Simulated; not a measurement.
# MgH2 (Pbcn): H_i (6-fold void), q = +1

One charge state (+1) of a self-interstitial in MgH2 (Pbcn), run in a cell of 96 host atoms with 1 H put in.

Method: plane-wave PAW DFT, PBEsol; relaxation and single points of a defect supercell at fixed charge in a uniform background.

### 1. Set-up

The cell holds 97 atoms: 32 Mg and 65 H. Its edges and angles: a = 8.952 Å, b = 10.787 Å, c = 9.789 Å, α = 90.0°, β = 90.0°, γ = 90.0°. It derives from MgH2 (space group Pbcn). Nearest the centre at fractional (0.255, 0.313, 0.118): H97 at 0.00 Å, H10 at 1.93 Å, H11 at 1.93 Å, H19 at 1.93 Å, H8 at 1.96 Å, H5 at 1.97 Å, H6 at 2.10 Å, Mg50 at 2.21 Å. The cell carries charge +1.

Screening for the image-charge correction: ε∞ = (4.23, 4.33, 4.34), ε0 = (11.82, 11.40, 11.83), from a response run on this crystal (DFPT, PBEsol) at that run's own cell.

The cell's shortest repeat is 9.0 Å.

### 2. Relaxation, PBEsol

Each atom starts 0.05 Å or so off its site in a random direction. Forces are taken at one point at (¼, ¼, ¼). The cell holds 1 electron fewer than the neutral one, with a uniform background that keeps it neutral on the whole.

File qp1.relax/input.yaml:

```yaml
crystal:
  lattice:
    - [4.47603151, 0.0, 0.0]
    - [0.0, 5.39366888, 0.0]
    - [0.0, 0.0, 4.89464524]
  atoms:
    - { symbol: Mg, position: [0.5, 0.83046813, 0.75] }
    - { symbol: Mg, position: [0.0, 0.66953187, 0.25] }
    - { symbol: Mg, position: [0.5, 0.16953187, 0.25] }
    - { symbol: Mg, position: [0.0, 0.33046813, 0.75] }
    - { symbol: H, position: [0.72999586, 0.8939272, 0.42110026] }
    - { symbol: H, position: [0.22999586, 0.6060728, 0.57889974] }
    - { symbol: H, position: [0.77000414, 0.6060728, 0.92110026] }
    - { symbol: H, position: [0.27000414, 0.8939272, 0.07889974] }
    - { symbol: H, position: [0.72999586, 0.1060728, 0.92110026] }
    - { symbol: H, position: [0.22999586, 0.3939272, 0.07889974] }
    - { symbol: H, position: [0.77000414, 0.3939272, 0.42110026] }
    - { symbol: H, position: [0.27000414, 0.1060728, 0.57889974] }
  supercell: [2, 2, 2]
  defects:
    - { interstitial: { symbol: H, position: [0.255245, 0.312517, 0.117959] } }
total_charge: 1
basis:
  ecutwfc: 420
  xc_grid: 2
hamiltonian:
  xc: pbesol
kpoints:
  mp_grid: { grid: [1, 1, 1], shift: [0.25, 0.25, 0.25] }
scf:
  occupations: { method: fixed }
  max_iter: 60
output:
  forces: true
  charged_corrections: { epsilon: [4.23, 4.33, 4.34], static_epsilon: [11.82, 11.4, 11.83] }
relax:
  f_tol: 0.02
  max_steps: 80
  random_displacement: { amplitude: 0.05, seed: 8055 }
checkpoint:
  write: "../qp1.relax.run"
  compress: false
  write_wavefunctions: true
  write_every: 100000
```

Run with:

```sh
$ dft run input.yaml --threads 4 --pin off --max-ram 7536MiB --backend cpu --events-out ev --progress --plain --runs-dir out
```

Numbers of over 12 decimals in the logs are rounded to 6 here.

Output:

```text
[... repeated set-up lines and file paths are left out, and long positions are rounded to six places ...]
Engine: dft, aarch64-unknown-linux-gnu
Pseudopotentials: kind: paw
Pseudopotential: Mg, paw, valence charge 10, recommended cutoff 420 eV (normal), Mg.paw
Pseudopotential: H, paw, valence charge 1, recommended cutoff 420 eV (normal), H.paw
Functional definition: PBEsol
  exchange = pbesol_x
  correlation = pbesol_c
Crystal: 97 atoms, lattice volume = 945.341 Å³
Basis set: ecut = 420 eV, 18469 PW (Γ), exchange–correlation on 120×150×144 points (8 copies of the dense FFT grid, shifted against one another)
Bands: 289, of which v1, the nominal top of the filled ones, is band 192 counted from 1 (191 counted from 0)
Symmetry: 1 space group operations
k-points: 1
Non-local potential: Mg, projectors of the file, l = 0: 3, l = 1: 2, l = 2: 1
Non-local potential: H, projectors of the file, l = 0: 2, l = 1: 1
PAW form: soft (Blöchl's): semilocal exchange-correlation on the pseudo side does not see the compensation charge
PAW frozen core: Mg, regenerated for the run's functional, and the local potential with it (the file was generated under x = pbe(κ = 0.804, μ = 0.219515), c = pbe(β = 0.066725))
PAW one-centre angular grid: Mg, 110 points (default); XC on 64 Gauss nodes
PAW one-centre angular grid: H, 110 points (default); XC on 64 Gauss nodes
Initial density: superposition of atomic densities (neutral atoms scaled as one to the charged cell's electrons: chi_scale 0, normalization atom), corrected by the library's trained network
Initial wavefunctions: pseudopotential atomic-orbital guess
Functional: x = pbesol(κ = 0.804, μ = 0.123457), c = pbesol(β = 0.046)
SCF iter   1: F=—  HF=-62221.760464 eV  |F-HF|=—  |Δ(HF+E_count)|=         —  Δρ=1.27e-2  dr2=2.66e0  ethr=1.77e-3  ⟨swp⟩=4.0  Hψ=797  notcnv=0  defer=95
preconditioner: auto → Resta (q_TF=auto, 2.348 Å⁻¹)  ε∞=2.6  [insulator: Δε(μ)=2.008 eV  Ē_g=10.821 eV  n_scr=208 (ndim 8)  ℏωp=13.7 eV  f_vac=0.000  ε∞_Penn≈2.6]
SCF iter   2: F=—  HF=-62221.034255 eV  |F-HF|=—  |Δ(HF+E_count)|=   7.26e-1  Δρ=5.16e-3  dr2=2.82e-1  ethr=6.92e-4  ⟨swp⟩=3.0  Hψ=303  notcnv=0  defer=95
SCF iter   3: F=—  HF=-62220.939553 eV  |F-HF|=—  |Δ(HF+E_count)|=   9.47e-2  Δρ=1.44e-3  dr2=2.31e-2  ethr=7.35e-5  ⟨swp⟩=4.0  Hψ=265  notcnv=0  defer=95
SCF iter   4: F=—  HF=-62220.933429 eV  |F-HF|=—  |Δ(HF+E_count)|=   6.12e-3  Δρ=2.45e-4  dr2=6.20e-4  ethr=6.01e-6  ⟨swp⟩=2.0  Hψ=262  notcnv=0  defer=95
SCF iter   5: F=—  HF=-62220.933454 eV  |F-HF|=—  |Δ(HF+E_count)|=   2.47e-5  Δρ=7.02e-5  dr2=7.21e-5  ethr=1.62e-7  ⟨swp⟩=2.0  Hψ=351  notcnv=0  defer=95
SCF iter   6: F=-62220.933452 eV  HF=-62220.933453 eV  |F-HF|=6.12e-7  |Δ(HF+E_count)|=   9.51e-7  Δρ=1.20e-5  dr2=2.15e-6  ethr=2.60e-9  ⟨swp⟩=4.0  Hψ=731  notcnv=0
SCF 1 converged in 6 iterations: F = -62220.933452 eV  dr2 = 2.15e-6
  greatest PAW one-centre occupation: 1.000 electrons in one spin orbital (limit 2), on the Mg atom at site 50 (counted from 0), in its partial waves of l = 0
relax step   1: F+E_penalty+E_count = -62220.93345242 eV  Δ(F+E_penalty+E_count) = +0.000e0 eV  max|allowed force component| = 1.069e0 eV/Å  Δτ_max = 0.0000 Å  (6 SCF iters, dr2 threshold 1.00e-5 eV, accepted)
[... the SCF cycles and remarks between the steps are left out from here to the last step ...]
relax step   2: F+E_penalty+E_count = -62221.87725551 eV  Δ(F+E_penalty+E_count) = -9.438e-1 eV  max|allowed force component| = 3.314e-1 eV/Å  Δτ_max = 0.1910 Å  (5 SCF iters, dr2 threshold 7.14e-5 eV, accepted)
relax step   3: F+E_penalty+E_count = -62222.11120372 eV  Δ(F+E_penalty+E_count) = -2.339e-1 eV  max|allowed force component| = 7.253e-1 eV/Å  Δτ_max = 0.1622 Å  (5 SCF iters, dr2 threshold 6.87e-6 eV, accepted)
relax step   4: F+E_penalty+E_count = -62222.43149685 eV  Δ(F+E_penalty+E_count) = -3.203e-1 eV  max|allowed force component| = 1.478e0 eV/Å  Δτ_max = 0.1953 Å  (5 SCF iters, dr2 threshold 5.06e-5 eV, accepted)
relax step   5: F+E_penalty+E_count = -62222.95131051 eV  Δ(F+E_penalty+E_count) = -5.198e-1 eV  max|allowed force component| = 1.591e0 eV/Å  Δτ_max = 0.1952 Å  (4 SCF iters, dr2 threshold 1.00e-4 eV, accepted)
relax step   6: F+E_penalty+E_count = -62223.26220490 eV  Δ(F+E_penalty+E_count) = -3.109e-1 eV  max|allowed force component| = 1.158e0 eV/Å  Δτ_max = 0.1902 Å  (4 SCF iters, dr2 threshold 1.00e-4 eV, accepted)
relax step   7: F+E_penalty+E_count = -62223.61683583 eV  Δ(F+E_penalty+E_count) = -3.546e-1 eV  max|allowed force component| = 4.248e-1 eV/Å  Δτ_max = 0.1973 Å  (5 SCF iters, dr2 threshold 1.00e-4 eV, accepted)
relax step   8: F+E_penalty+E_count = -62223.79529984 eV  Δ(F+E_penalty+E_count) = -1.785e-1 eV  max|allowed force component| = 3.619e-1 eV/Å  Δτ_max = 0.1945 Å  (5 SCF iters, dr2 threshold 2.43e-5 eV, accepted)
relax step   9: F+E_penalty+E_count = -62223.86257647 eV  Δ(F+E_penalty+E_count) = -6.728e-2 eV  max|allowed force component| = 2.892e-1 eV/Å  Δτ_max = 0.2000 Å  (5 SCF iters, dr2 threshold 1.76e-5 eV, accepted)
relax step  10: F+E_penalty+E_count = -62223.90682003 eV  Δ(F+E_penalty+E_count) = -4.424e-2 eV  max|allowed force component| = 3.263e-1 eV/Å  Δτ_max = 0.1931 Å  (4 SCF iters, dr2 threshold 5.34e-5 eV, accepted)
relax step  11: F+E_penalty+E_count = -62223.92812788 eV  Δ(F+E_penalty+E_count) = -2.131e-2 eV  max|allowed force component| = 3.857e-2 eV/Å  Δτ_max = 0.1497 Å  (4 SCF iters, dr2 threshold 6.80e-5 eV, accepted)
relax step  12: F+E_penalty+E_count = -62223.92812829 eV  Δ(F+E_penalty+E_count) = -4.080e-7 eV  max|allowed force component| = 3.847e-2 eV/Å  Δτ_max = 0.0000 Å  (3 SCF iters, accepted)
relax step  13: F+E_penalty+E_count = -62223.92977953 eV  Δ(F+E_penalty+E_count) = -1.651e-3 eV  max|allowed force component| = 6.357e-2 eV/Å  Δτ_max = 0.1182 Å  (6 SCF iters, accepted)
relax step  14: F+E_penalty+E_count = -62223.91891675 eV  Δ(F+E_penalty+E_count) = +1.086e-2 eV  max|allowed force component| = 1.605e-1 eV/Å  Δτ_max = 0.0453 Å  (5 SCF iters, dr2 threshold 4.02e-6 eV, rejected (line search))
relax step  15: F+E_penalty+E_count = -62223.93240963 eV  Δ(F+E_penalty+E_count) = -2.630e-3 eV  max|allowed force component| = 2.121e-2 eV/Å  Δτ_max = 0.0227 Å  (5 SCF iters, accepted)
SCF iter   1: F=—  HF=-62223.933077 eV  |F-HF|=—  |Δ(HF+E_count)|=         —  Δρ=3.37e-4  dr2=6.40e-4  ethr=1.76e-6  ⟨swp⟩=5.0  Hψ=426  notcnv=0  defer=95
SCF iter   2: F=—  HF=-62223.933004 eV  |F-HF|=—  |Δ(HF+E_count)|=   7.28e-5  Δρ=1.74e-4  dr2=1.77e-4  ethr=1.67e-7  ⟨swp⟩=2.0  Hψ=298  notcnv=0  defer=95
SCF iter   3: F=—  HF=-62223.932973 eV  |F-HF|=—  |Δ(HF+E_count)|=   3.15e-5  Δρ=9.47e-6  dr2=1.00e-6  ethr=4.62e-8  ⟨swp⟩=2.0  Hψ=262  notcnv=0  defer=91
SCF iter   4: F=—  HF=-62223.932856 eV  |F-HF|=—  |Δ(HF+E_count)|=   1.17e-4  Δρ=2.26e-6  dr2=4.92e-8  ethr=2.60e-11  ⟨swp⟩=5.0  Hψ=869  notcnv=0
SCF iter   5: F=-62223.932856 eV  HF=-62223.932856 eV  |F-HF|=1.38e-10  |Δ(HF+E_count)|=   2.37e-8  Δρ=3.92e-7  dr2=1.48e-9  ethr=1.28e-11  ⟨swp⟩=2.0  Hψ=643  notcnv=0
SCF 16 converged in 5 iterations: F = -62223.932856 eV  dr2 = 1.48e-9
relax step  16: F+E_penalty+E_count = -62223.93285562 eV  Δ(F+E_penalty+E_count) = -4.460e-4 eV  max|allowed force component| = 2.259e-3 eV/Å  Δτ_max = 0.0180 Å  (5 SCF iters, accepted)
NSCF: frozen V_eff on 1 k-points
the band table was solved once a step of the walk had ended and its energy, with any forces and stress, was formed, with the checks that follow a solve (1314 applications of the Hamiltonian). They found nothing against the state; [...]
SCF converged after 5 iterations
Free energy (F): -62223.932856 eV
Harris-Foulkes:  -62223.932856 eV  (|F-HF|=1.38e-10)
Internal energy: -62223.932856 eV  (E = F + TS)
E sigma→0 (E₀):  -62223.932856 eV
Fermi energy:    2.131554 eV
--- Per-component energies (eV) ---
  E_band       = -11862.465627
  E_kinetic    = 3317.040972
  E_local      = -54535.985175  (includes V_loc(G=0)·N_el)
  E_nonlocal   = 3155.749279
  E_hartree    = 19515.735547
  E_xc         = -1497.549821
  E_vxc        = -1946.404331  (∫ρ·V_xc dr)
  E_paw        = -9023.711809  (= ΣΔE_a)
  E_vpaw       = -884.258184  (= ΣTr[D̂ρ^β])
  E_aug_tail   = -0.080021  (compensation charges beyond the density's cutoff)
  E_ewald      = -23157.015420
  E_core_change = 1.883593  (= ΣΔE_core)
  E_smearing   = -0.000000  (= −TS)
  E_closure    = 0.000000  (closes the sum)
  E_deformation_potential = 10.380796  (in the stress; not in F)
  Σ components = -62223.932856   (vs F -62223.932856, Δ=0.00e0)
--- Forces (eV/Å), atoms counted from 1 ---
  atom   1  Mg    -0.00143843     0.00043504     0.00018983
  atom   2  Mg    -0.00025032     0.00007459     0.00070614
  atom   3  Mg     0.00005084    -0.00074155    -0.00008700
  [... 1 atom left out ...]
  atom   5  H      0.00066669    -0.00204922    -0.00060513
  atom   6  H      0.00077066    -0.00058273     0.00057873
  [... 1 atom left out ...]
  atom   8  H     -0.00058125    -0.00049774     0.00041482
  [... 1 atom left out ...]
  atom  10  H      0.00021345     0.00030014     0.00008412
  atom  11  H     -0.00113842     0.00142305     0.00059501
  [... 7 atoms left out ...]
  atom  19  H     -0.00022271    -0.00047390     0.00021686
  [... 30 atoms left out ...]
  atom  50  Mg    -0.00069044     0.00218877    -0.00116307
  [... 46 atoms left out ...]
  atom  97  H      0.00225853     0.00110466    -0.00077645
  max |Σ_I F_I| component: 1.31e-5 eV/Å
--- Charged-cell corrections in eV (Makov–Payne, q = +1.000 e, ε = [11.820, 11.400, 11.830]) ---
  F (periodic)     = -62223.932856  (uncorrected; the corrections below are reported, never added to it)
  E_corr1          = +0.176251  (monopole, q²α_M/2ε̄L, of the cell on which ε is isotropic)
  F Makov-Payne    = -62223.756604  (F + E_corr1; no measured alignment; for a localised charge, not one spread in a band: unchecked)
  no potential alignment in this run, which stands beside a crystal: run the host's input off dft write-host-input, and read the two finished runs by dft place-levels (neither reads a slab, a wire or a sheet, whose cell leaves a vacuum)
--- Band table (eV) ---
  k-point 0: bands = ["-71.3889", "-71.3565", "-71.3004", "-71.0953", [... 281 left out ...] "13.1866", "13.3469", "13.4270", "13.4929"]
--- Relaxed structure (16 steps of the walk, 15 accepted, 0 SCFs on fresh bases) ---
  F+E_penalty+E_count = -62223.93285562 eV   max|allowed force component| = 2.259e-3 eV/Å
  atoms:
    - { symbol: Mg, position: [0.226064, 0.410435, 0.399743] }
    - { symbol: Mg, position: [-0.001643, 0.333983, 0.124550] }
    - { symbol: Mg, position: [0.250007, 0.083258, 0.123400] }
    [... 1 atom left out ...]
    - { symbol: H, position: [0.408632, 0.457039, 0.225564] }
    - { symbol: H, position: [0.117974, 0.301789, 0.288061] }
    [... 1 atom left out ...]
    - { symbol: H, position: [0.147989, 0.443965, 0.052815] }
    [... 1 atom left out ...]
    - { symbol: H, position: [0.116214, 0.197434, 0.039820] }
    - { symbol: H, position: [0.389077, 0.197660, 0.205496] }
    [... 7 atoms left out ...]
    - { symbol: H, position: [0.390497, 0.299562, 0.962194] }
    [... 30 atoms left out ...]
    - { symbol: Mg, position: [0.530071, 0.309306, 0.111791] }
    [... 46 atoms left out ...]
    - { symbol: H, position: [0.344850, 0.418739, 0.188909] }
```

The job ended after 2.7 min (4 threads of Arm Neoverse V1, shared host; peak memory 1.7 GiB).

Relaxation path:

| step | energy less that of the first step (eV) | largest force component (eV/Å) |
| --- | --- | --- |
| 1 | 0.0000 | 1.0688 |
| 2 | -0.9438 | 0.3314 |
| 3 | -1.1778 | 0.7253 |
| 4 | -1.4980 | 1.4776 |
| 5 | -2.0179 | 1.5910 |
| 6 | -2.3288 | 1.1579 |
| 7 | -2.6834 | 0.4248 |
| 8 | -2.8618 | 0.3619 |
| 9 | -2.9291 | 0.2892 |
| 10 | -2.9734 | 0.3263 |
| 11 | -2.9947 | 0.0386 |
| 12 | -2.9947 | 0.0385 |
| 13 | -2.9963 | 0.0636 |
| 14 | -2.9855 | 0.1605 |
| 15 | -2.9990 | 0.0212 |
| 16 | -2.9994 | 0.0023 |

Relaxation step 14 was tried and not accepted.

The atoms that moved most (Å, from the sites as typed, ahead of the random displacement, the mean shift of all atoms taken out):

| atom | dx | dy | dz | length |
| --- | --- | --- | --- | --- |
| H97 | 0.806 | 1.148 | 0.690 | 1.563 |
| H5 | 0.394 | 0.111 | 0.143 | 0.434 |
| Mg50 | 0.273 | -0.273 | -0.134 | 0.408 |
| Mg1 | -0.210 | -0.050 | 0.238 | 0.321 |
| Mg27 | -0.137 | 0.223 | -0.078 | 0.274 |
| H58 | 0.100 | -0.170 | -0.149 | 0.247 |
| H20 | -0.122 | 0.064 | 0.142 | 0.197 |
| H8 | 0.120 | -0.030 | 0.126 | 0.177 |

The largest force component ends at 0.0023 eV/Å, within the tolerance of 0.02 eV/Å. The energy fell by 3.00 eV, counted from the randomly displaced start.

Neighbours of H97 at the end:

| atom | distance (Å) |
| --- | --- |
| H5 | 0.791 |
| Mg50 | 2.171 |
| H8 | 2.226 |
| Mg1 | 2.323 |
| Mg27 | 2.349 |
| H11 | 2.423 |
| H36 | 2.508 |
| H6 | 2.580 |
| H19 | 2.597 |
| H45 | 2.604 |

Among the atoms that came to bonding distance: H5–H97 0.79 Å (from 1.97).

(Continued in part 2 of 2.)

[Logs are printed without paths, hosts, clocks, repeated set-up lines and the standing remarks that a program may print on its own settings, such as how far it seeks lower states.]

[Hosts, paths, dates, database ids (printed as entryN), source tags and the programs' standing remarks are cut or masked in the printed files.]

[A defect's name tells the site on which it was built; relaxed atoms can leave that site.]

[For some hosts the program warned that the k-mesh of the response run may be too coarse for force constants and the static dielectric constant; such warnings are not shown here.]
